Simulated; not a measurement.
**Charge state 0 of Ga_Li in LiF (Fm-3m)**

Aim: the structure, spin and electronic states of Ga_Li in LiF (Fm-3m) with charge 0. The model is a cell of 54 host atoms with 1 Li taken out and 1 Ga put in.

Main program and level: unnamed code; plane-wave PAW DFT, PBEsol; relaxation and single points of a defect supercell.

### 1. Set-up

The cell holds 54 atoms: 26 Li, 27 F and 1 Ga. Its edges and angles: a = 8.499 Å, b = 8.499 Å, c = 8.499 Å, α = 60.0°, β = 60.0°, γ = 60.0°. It derives from LiF (space group Fm-3m). Nearest the centre at fractional (0.667, 0.667, 0.333): Ga51 at 0.00 Å, F32 at 2.00 Å, F34 at 2.00 Å, F28 at 2.00 Å, F44 at 2.00 Å, F46 at 2.00 Å, F50 at 2.00 Å, Li35 at 2.83 Å.

The host's dielectric constants go in as inputs: 2.09 for the electrons alone, 9.46 with the ions, from a response run on this crystal (DFPT, PBEsol) at that run's own cell.

The cell's shortest repeat is 8.5 Å.

### 2. Geometry, PBEsol

Random displacements of about 0.05 Å break the site symmetry at the start, so that the relaxation can reach a distorted minimum if there is one. Forces are taken at one point at (¼, ¼, ¼).

q0.relax/input.yaml reads:

```yaml
crystal:
  lattice:
    - [0.0, 6.00988155, 6.00988155]
    - [6.00988155, 0.0, 6.00988155]
    - [6.00988155, 6.00988155, 0.0]
  atoms:
    - { symbol: Li, position: [0.0, 0.0, 0.0] }
    - { symbol: F, position: [0.16666667, 0.16666667, 0.16666667] }
    - { symbol: Li, position: [0.0, 0.0, 0.33333333] }
    - { symbol: F, position: [0.16666667, 0.16666667, 0.5] }
    - { symbol: Li, position: [0.0, 0.0, 0.66666667] }
    - { symbol: F, position: [0.16666667, 0.16666667, 0.83333333] }
    - { symbol: Li, position: [0.0, 0.33333333, 0.0] }
    - { symbol: F, position: [0.16666667, 0.5, 0.16666667] }
    - { symbol: Li, position: [0.0, 0.33333333, 0.33333333] }
    - { symbol: F, position: [0.16666667, 0.5, 0.5] }
    - { symbol: Li, position: [0.0, 0.33333333, 0.66666667] }
    - { symbol: F, position: [0.16666667, 0.5, 0.83333333] }
    - { symbol: Li, position: [0.0, 0.66666667, 0.0] }
    - { symbol: F, position: [0.16666667, 0.83333333, 0.16666667] }
    - { symbol: Li, position: [0.0, 0.66666667, 0.33333333] }
    - { symbol: F, position: [0.16666667, 0.83333333, 0.5] }
    - { symbol: Li, position: [0.0, 0.66666667, 0.66666667] }
    - { symbol: F, position: [0.16666667, 0.83333333, 0.83333333] }
    - { symbol: Li, position: [0.33333333, 0.0, 0.0] }
    - { symbol: F, position: [0.5, 0.16666667, 0.16666667] }
    - { symbol: Li, position: [0.33333333, 0.0, 0.33333333] }
    - { symbol: F, position: [0.5, 0.16666667, 0.5] }
    - { symbol: Li, position: [0.33333333, 0.0, 0.66666667] }
    - { symbol: F, position: [0.5, 0.16666667, 0.83333333] }
    - { symbol: Li, position: [0.33333333, 0.33333333, 0.0] }
    - { symbol: F, position: [0.5, 0.5, 0.16666667] }
    - { symbol: Li, position: [0.33333333, 0.33333333, 0.33333333] }
    - { symbol: F, position: [0.5, 0.5, 0.5] }
    - { symbol: Li, position: [0.33333333, 0.33333333, 0.66666667] }
    - { symbol: F, position: [0.5, 0.5, 0.83333333] }
    - { symbol: Li, position: [0.33333333, 0.66666667, 0.0] }
    - { symbol: F, position: [0.5, 0.83333333, 0.16666667] }
    - { symbol: Li, position: [0.33333333, 0.66666667, 0.33333333] }
    - { symbol: F, position: [0.5, 0.83333333, 0.5] }
    - { symbol: Li, position: [0.33333333, 0.66666667, 0.66666667] }
    - { symbol: F, position: [0.5, 0.83333333, 0.83333333] }
    - { symbol: Li, position: [0.66666667, 0.0, 0.0] }
    - { symbol: F, position: [0.83333333, 0.16666667, 0.16666667] }
    - { symbol: Li, position: [0.66666667, 0.0, 0.33333333] }
    - { symbol: F, position: [0.83333333, 0.16666667, 0.5] }
    - { symbol: Li, position: [0.66666667, 0.0, 0.66666667] }
    - { symbol: F, position: [0.83333333, 0.16666667, 0.83333333] }
    - { symbol: Li, position: [0.66666667, 0.33333333, 0.0] }
    - { symbol: F, position: [0.83333333, 0.5, 0.16666667] }
    - { symbol: Li, position: [0.66666667, 0.33333333, 0.33333333] }
    - { symbol: F, position: [0.83333333, 0.5, 0.5] }
    - { symbol: Li, position: [0.66666667, 0.33333333, 0.66666667] }
    - { symbol: F, position: [0.83333333, 0.5, 0.83333333] }
    - { symbol: Li, position: [0.66666667, 0.66666667, 0.0] }
    - { symbol: F, position: [0.83333333, 0.83333333, 0.16666667] }
    - { symbol: Ga, position: [0.66666667, 0.66666667, 0.33333333] }
    - { symbol: F, position: [0.83333333, 0.83333333, 0.5] }
    - { symbol: Li, position: [0.66666667, 0.66666667, 0.66666667] }
    - { symbol: F, position: [0.83333333, 0.83333333, 0.83333333] }
  host:
    repeats: [3, 3, 3]
    atoms:
      - { symbol: Li, position: [0.0, 0.0, 0.0] }
      - { symbol: F, position: [0.5, 0.5, 0.5] }
basis:
  ecutwfc: 420
  xc_grid: 2
hamiltonian:
  xc: pbesol
  pseudopotentials: { kind: paw, paw: { folder: soft_1 }, xc_functional: pbe }
kpoints:
  mp_grid: { grid: [1, 1, 1], shift: [0.25, 0.25, 0.25] }
scf:
  occupations: { method: fixed }
  max_iter: 60
output:
  forces: true
  charged_corrections:
    epsilon: 2.09
    static_epsilon: 9.46
    defect_position: [0.666667, 0.666667, 0.333333]
relax:
  f_tol: 0.02
  max_steps: 80
  random_displacement: { amplitude: 0.05, seed: 9421 }
checkpoint:
  write: "../q0.relax.run"
  compress: false
  write_wavefunctions: true
  write_every: 100000
```

Launch:

```sh
dft run input.yaml --threads 4 --pin off --max-ram 7536MiB --backend cpu --events-out ev --progress --plain --runs-dir out
```

Numbers of over 12 decimals in the logs are rounded to 6 here.

The log of the run:

```text
[... repeated set-up lines and file paths are left out, and long positions are rounded to six places ...]
Engine: dft, aarch64-unknown-linux-gnu
Pseudopotentials: kind: paw
Pseudopotential: Li, paw, valence charge 3, recommended cutoff 420 eV (normal), soft_1/Li.paw
Pseudopotential: F, paw, valence charge 7, recommended cutoff 420 eV (normal), soft_1/F.paw
Pseudopotential: Ga, paw, valence charge 13, recommended cutoff 420 eV (normal), soft_1/Ga.paw
Functional definition: PBEsol
  exchange = pbesol_x
  correlation = pbesol_c
Crystal: 54 atoms, lattice volume = 434.138 Å³
Basis set: ecut = 420 eV, 8441 PW (Γ), exchange–correlation on 120×120×120 points (8 copies of the dense FFT grid, shifted against one another)
Bands: 194, of which v1, the nominal top of the filled ones, is band 140 counted from 1 (139 counted from 0)
Symmetry: 1 space group operations
k-points: 1
Non-local potential: Li, projectors of the file, l = 0: 3, l = 1: 2, l = 2: 1
Non-local potential: F, projectors of the file, l = 0: 2, l = 1: 2, l = 2: 1
Non-local potential: Ga, projectors of the file, l = 0: 2, l = 1: 2, l = 2: 3, l = 3: 1
PAW form: soft (Blöchl's): semilocal exchange-correlation on the pseudo side does not see the compensation charge
PAW frozen core: F, regenerated for the run's functional, and the local potential with it (the file was generated under x = pbe(κ = 0.804, μ = 0.219515), c = pbe(β = 0.066725))
PAW frozen core: Ga, regenerated for the run's functional, and the local potential with it (the file was generated under x = pbe(κ = 0.804, μ = 0.219515), c = pbe(β = 0.066725))
PAW one-centre angular grid: Li, 110 points (default); XC on 64 Gauss nodes
PAW one-centre angular grid: F, 110 points (default); XC on 64 Gauss nodes
PAW one-centre angular grid: Ga, 590 points (default); XC on 64 Gauss nodes
Initial density: superposition of atomic densities (chi_scale 0.1, normalization cell, long waves kept (reshape's long-wave potential 0.55 eV rms))
Initial wavefunctions: pseudopotential atomic-orbital guess
Functional: x = pbesol(κ = 0.804, μ = 0.123457), c = pbesol(β = 0.046)
SCF iter   1: F=—  HF=-30714.725362 eV  |F-HF|=—  |Δ(HF+E_count)|=         —  Δρ=8.87e-2  dr2=2.79e1  ethr=3.10e-3  ⟨swp⟩=4.0  Hψ=614  notcnv=0  defer=51
preconditioner: auto → Resta (q_TF=auto, 2.536 Å⁻¹)  ε∞=2.9  [insulator: Δε(μ)=3.353 eV  Ē_g=19.294 eV  n_scr=112 (ndim 8)  ℏωp=26.3 eV  f_vac=0.000  ε∞_Penn≈2.9]
SCF iter   2: F=—  HF=-30709.557373 eV  |F-HF|=—  |Δ(HF+E_count)|=    5.17e0  Δρ=3.86e-2  dr2=4.60e0  ethr=3.10e-3  ⟨swp⟩=3.0  Hψ=383  notcnv=0  defer=51
SCF iter   3: F=—  HF=-30709.167968 eV  |F-HF|=—  |Δ(HF+E_count)|=   3.89e-1  Δρ=1.61e-2  dr2=9.44e-1  ethr=1.64e-3  ⟨swp⟩=2.0  Hψ=297  notcnv=0  defer=48
SCF iter   4: F=—  HF=-30709.138536 eV  |F-HF|=—  |Δ(HF+E_count)|=   2.94e-2  Δρ=4.55e-3  dr2=4.56e-2  ethr=3.37e-4  ⟨swp⟩=2.0  Hψ=292  notcnv=0  defer=51
SCF iter   5: F=—  HF=-30709.174660 eV  |F-HF|=—  |Δ(HF+E_count)|=   3.61e-2  Δρ=3.01e-3  dr2=2.29e-2  ethr=1.63e-5  ⟨swp⟩=3.0  Hψ=265  notcnv=0  defer=52
SCF iter   6: F=—  HF=-30709.164362 eV  |F-HF|=—  |Δ(HF+E_count)|=   1.03e-2  Δρ=3.34e-4  dr2=2.22e-4  ethr=8.17e-6  ⟨swp⟩=2.0  Hψ=256  notcnv=0  defer=52
SCF iter   7: F=—  HF=-30709.165225 eV  |F-HF|=—  |Δ(HF+E_count)|=   8.63e-4  Δρ=1.35e-4  dr2=6.19e-5  ethr=7.92e-8  ⟨swp⟩=2.0  Hψ=281  notcnv=0  defer=49
SCF iter   8: F=—  HF=-30709.165316 eV  |F-HF|=—  |Δ(HF+E_count)|=   9.13e-5  Δρ=1.24e-4  dr2=4.02e-5  ethr=2.21e-8  ⟨swp⟩=2.0  Hψ=262  notcnv=0  defer=50
SCF iter   9: F=-30709.165303 eV  HF=-30709.165303 eV  |F-HF|=5.03e-7  |Δ(HF+E_count)|=   1.33e-5  Δρ=2.11e-5  dr2=1.24e-6  ethr=3.57e-9  ⟨swp⟩=2.0  Hψ=547  notcnv=0
SCF 1 converged in 9 iterations: F = -30709.165303 eV  dr2 = 1.24e-6
  greatest PAW one-centre occupation: 1.000 electrons in one spin orbital (limit 2), on the Li atom at site 46 (counted from 0), in its partial waves of l = 0
relax step   1: F+E_penalty+E_count = -30709.16530265 eV  Δ(F+E_penalty+E_count) = +0.000e0 eV  max|allowed force component| = 3.628e0 eV/Å  Δτ_max = 0.0000 Å  (9 SCF iters, dr2 threshold 1.00e-5 eV, accepted)
[... the SCF cycles and remarks between the steps are left out from here to the last step ...]
relax step   2: F+E_penalty+E_count = -30711.00283370 eV  Δ(F+E_penalty+E_count) = -1.838e0 eV  max|allowed force component| = 2.012e0 eV/Å  Δτ_max = 0.1199 Å  (5 SCF iters, dr2 threshold 1.00e-4 eV, accepted)
relax step   3: F+E_penalty+E_count = -30711.80658432 eV  Δ(F+E_penalty+E_count) = -8.038e-1 eV  max|allowed force component| = 2.626e-1 eV/Å  Δτ_max = 0.1809 Å  (6 SCF iters, dr2 threshold 1.00e-4 eV, accepted)
relax step   4: F+E_penalty+E_count = -30711.82746787 eV  Δ(F+E_penalty+E_count) = -2.088e-2 eV  max|allowed force component| = 5.469e-2 eV/Å  Δτ_max = 0.0204 Å  (5 SCF iters, dr2 threshold 4.31e-6 eV, accepted)
SCF iter   1: F=—  HF=-30711.831907 eV  |F-HF|=—  |Δ(HF+E_count)|=         —  Δρ=1.16e-3  dr2=4.13e-3  ethr=1.32e-5  ⟨swp⟩=5.0  Hψ=358  notcnv=0  defer=52
SCF iter   2: F=—  HF=-30711.832146 eV  |F-HF|=—  |Δ(HF+E_count)|=   2.38e-4  Δρ=5.97e-4  dr2=1.11e-3  ethr=1.48e-6  ⟨swp⟩=2.0  Hψ=290  notcnv=0  defer=51
SCF iter   3: F=—  HF=-30711.832346 eV  |F-HF|=—  |Δ(HF+E_count)|=   2.01e-4  Δρ=2.20e-4  dr2=1.35e-4  ethr=3.97e-7  ⟨swp⟩=2.0  Hψ=283  notcnv=0  defer=51
SCF iter   4: F=—  HF=-30711.832310 eV  |F-HF|=—  |Δ(HF+E_count)|=   3.62e-5  Δρ=4.49e-5  dr2=7.21e-6  ethr=4.80e-8  ⟨swp⟩=2.0  Hψ=258  notcnv=0  defer=50
SCF iter   5: F=—  HF=-30711.832613 eV  |F-HF|=—  |Δ(HF+E_count)|=   3.03e-4  Δρ=1.63e-5  dr2=7.88e-7  ethr=2.58e-9  ⟨swp⟩=2.0  Hψ=284  notcnv=0  defer=50
SCF iter   6: F=—  HF=-30711.832613 eV  |F-HF|=—  |Δ(HF+E_count)|=   1.75e-7  Δρ=9.26e-6  dr2=2.25e-7  ethr=3.57e-11  ⟨swp⟩=4.0  Hψ=541  notcnv=0
SCF iter   7: F=-30711.832613 eV  HF=-30711.832613 eV  |F-HF|=2.34e-9  |Δ(HF+E_count)|=   1.92e-8  Δρ=1.38e-6  dr2=5.16e-9  ethr=3.57e-11  ⟨swp⟩=3.0  Hψ=478  notcnv=0
SCF 5 converged in 7 iterations: F = -30711.832613 eV  dr2 = 5.16e-9
relax step   5: F+E_penalty+E_count = -30711.83261270 eV  Δ(F+E_penalty+E_count) = -5.145e-3 eV  max|allowed force component| = 1.178e-2 eV/Å  Δτ_max = 0.0108 Å  (7 SCF iters, accepted)
NSCF: frozen V_eff on 1 k-points
the band table was solved once a step of the walk had ended and its energy, with any forces and stress, was formed, with the checks that follow a solve (927 applications of the Hamiltonian). They found nothing against the state; [...]
SCF converged after 7 iterations
Free energy (F): -30711.832613 eV
Harris-Foulkes:  -30711.832613 eV  (|F-HF|=2.34e-9)
Internal energy: -30711.832613 eV  (E = F + TS)
E sigma→0 (E₀):  -30711.832613 eV
Fermi energy:    5.513052 eV
--- Per-component energies (eV) ---
  E_band       = -3036.593090
  E_kinetic    = 5929.340318
  E_local      = -18582.100294  (includes V_loc(G=0)·N_el)
  E_nonlocal   = 1758.710690
  E_hartree    = 6838.573336
  E_xc         = -2376.785740
  E_vxc        = -3044.978058  (∫ρ·V_xc dr)
  E_paw        = -7878.599420  (= ΣΔE_a)
  E_vpaw       = -2774.736781  (= ΣTr[D̂ρ^β])
  E_aug_tail   = 0.026005  (compensation charges beyond the density's cutoff)
  E_ewald      = -16403.006439
  E_core_change = 2.008931  (= ΣΔE_core)
  E_smearing   = -0.000000  (= −TS)
  E_closure    = 0.000000  (closes the sum)
  Σ components = -30711.832613   (vs F -30711.832613, Δ=0.00e0)
--- Forces (eV/Å), atoms counted from 1 ---
  atom   1  Li     0.00261636    -0.00075538    -0.01178044
  atom   2  F      0.00450899     0.00182507    -0.00061063
  [... 25 atoms left out ...]
  atom  28  F     -0.00103306    -0.00089167    -0.00268081
  [... 3 atoms left out ...]
  atom  32  F      0.00023329     0.00193268     0.00053889
  [... 1 atom left out ...]
  atom  34  F     -0.00283203     0.00103572     0.00243678
  atom  35  Li     0.00634725    -0.00046833    -0.00851738
  [... 8 atoms left out ...]
  atom  44  F     -0.00756921    -0.00227635     0.00163469
  [... 1 atom left out ...]
  atom  46  F      0.00180136     0.00246974     0.00168698
  atom  47  Li    -0.00149379     0.00719542    -0.01159121
  [... 2 atoms left out ...]
  atom  50  F      0.00234975    -0.00169700     0.00173288
  atom  51  Ga     0.00783924     0.00003699    -0.00213214
  [... 1 atom left out ...]
  atom  53  Li     0.00674658     0.00546804     0.00108149
  [... 1 atom left out ...]
  max |Σ_I F_I| component: 8.37e-6 eV/Å
--- Band table (eV) ---
  k-point 0: bands = ["-38.8004", "-38.7792", "-38.7720", "-38.7712", [... 186 left out ...] "18.7545", "18.9622", "19.2066", "19.2090"]
--- Relaxed structure (5 steps of the walk, 5 accepted, 0 SCFs on fresh bases) ---
  F+E_penalty+E_count = -30711.83261270 eV   max|allowed force component| = 1.178e-2 eV/Å
  atoms:
    - { symbol: Li, position: [0.004637, 0.004999, -0.004212] }
    - { symbol: F, position: [0.166388, 0.166840, 0.167043] }
    [... 25 atoms left out ...]
    - { symbol: F, position: [0.479466, 0.479939, 0.520918] }
    [... 3 atoms left out ...]
    - { symbol: F, position: [0.479189, 0.853821, 0.146881] }
    [... 1 atom left out ...]
    - { symbol: F, position: [0.479216, 0.853883, 0.521151] }
    - { symbol: Li, position: [0.326468, 0.666948, 0.673922] }
    [... 8 atoms left out ...]
    - { symbol: F, position: [0.853245, 0.479664, 0.147183] }
    [... 1 atom left out ...]
    - { symbol: F, position: [0.853333, 0.479824, 0.520986] }
    - { symbol: Li, position: [0.666443, 0.327105, 0.673824] }
    [... 2 atoms left out ...]
    - { symbol: F, position: [0.853644, 0.853905, 0.146844] }
    - { symbol: Ga, position: [0.666455, 0.667031, 0.333729] }
    [... 1 atom left out ...]
    - { symbol: Li, position: [0.666335, 0.666869, 0.673796] }
    [... 1 atom left out ...]
```

The job ended after 20 s (4 threads of Arm Neoverse V1, shared host; peak memory 0.84 GiB; 71 s of CPU time).

Step by step:

| step | energy less that of the first step (eV) | largest force component (eV/Å) |
| --- | --- | --- |
| 1 | 0.0000 | 3.6283 |
| 2 | -1.8375 | 2.0119 |
| 3 | -2.6413 | 0.2626 |
| 4 | -2.6622 | 0.0547 |
| 5 | -2.6673 | 0.0118 |

The atoms that moved most (Å, from the sites as typed, ahead of the random displacement, the mean shift of all atoms taken out):

| atom | dx | dy | dz | length |
| --- | --- | --- | --- | --- |
| F50 | -0.001 | 0.001 | 0.246 | 0.246 |
| F32 | -0.001 | -0.246 | -0.002 | 0.246 |
| F34 | 0.245 | 0.000 | -0.001 | 0.245 |
| F44 | -0.244 | 0.001 | -0.002 | 0.244 |
| F46 | 0.000 | 0.244 | -0.001 | 0.244 |
| F28 | 0.000 | 0.000 | -0.244 | 0.244 |
| Li1 | 0.000 | 0.001 | 0.058 | 0.058 |
| Li19 | -0.001 | -0.058 | 0.001 | 0.058 |

The largest force component ends at 0.0118 eV/Å, within the tolerance of 0.02 eV/Å. The energy fell by 2.67 eV, counted from the randomly displaced start.

Neighbours of Ga51 at the end:

| atom | distance (Å) |
| --- | --- |
| F44 | 2.247 |
| F50 | 2.248 |
| F28 | 2.248 |
| F32 | 2.248 |
| F46 | 2.249 |
| F34 | 2.249 |
| Li49 | 2.886 |
| Li15 | 2.887 |
| Li13 | 2.887 |
| Li37 | 2.888 |
| Li39 | 2.888 |
| Li45 | 2.888 |
| Li21 | 2.889 |
| Li9 | 2.889 |
| Li53 | 2.889 |
| Li33 | 2.889 |

(Part 1 of 2 ends here.)

[Logs are printed without paths, hosts, clocks, repeated set-up lines and the standing remarks that a program may print on its own settings, such as how far it seeks lower states.]

[Hosts, paths, dates, database ids (printed as entryN), source tags and the programs' standing remarks are cut or masked in the printed files.]

[A defect's name tells the site on which it was built; relaxed atoms can leave that site.]

[For some hosts the program warned that the k-mesh of the response run may be too coarse for force constants and the static dielectric constant; such warnings are not shown here.]
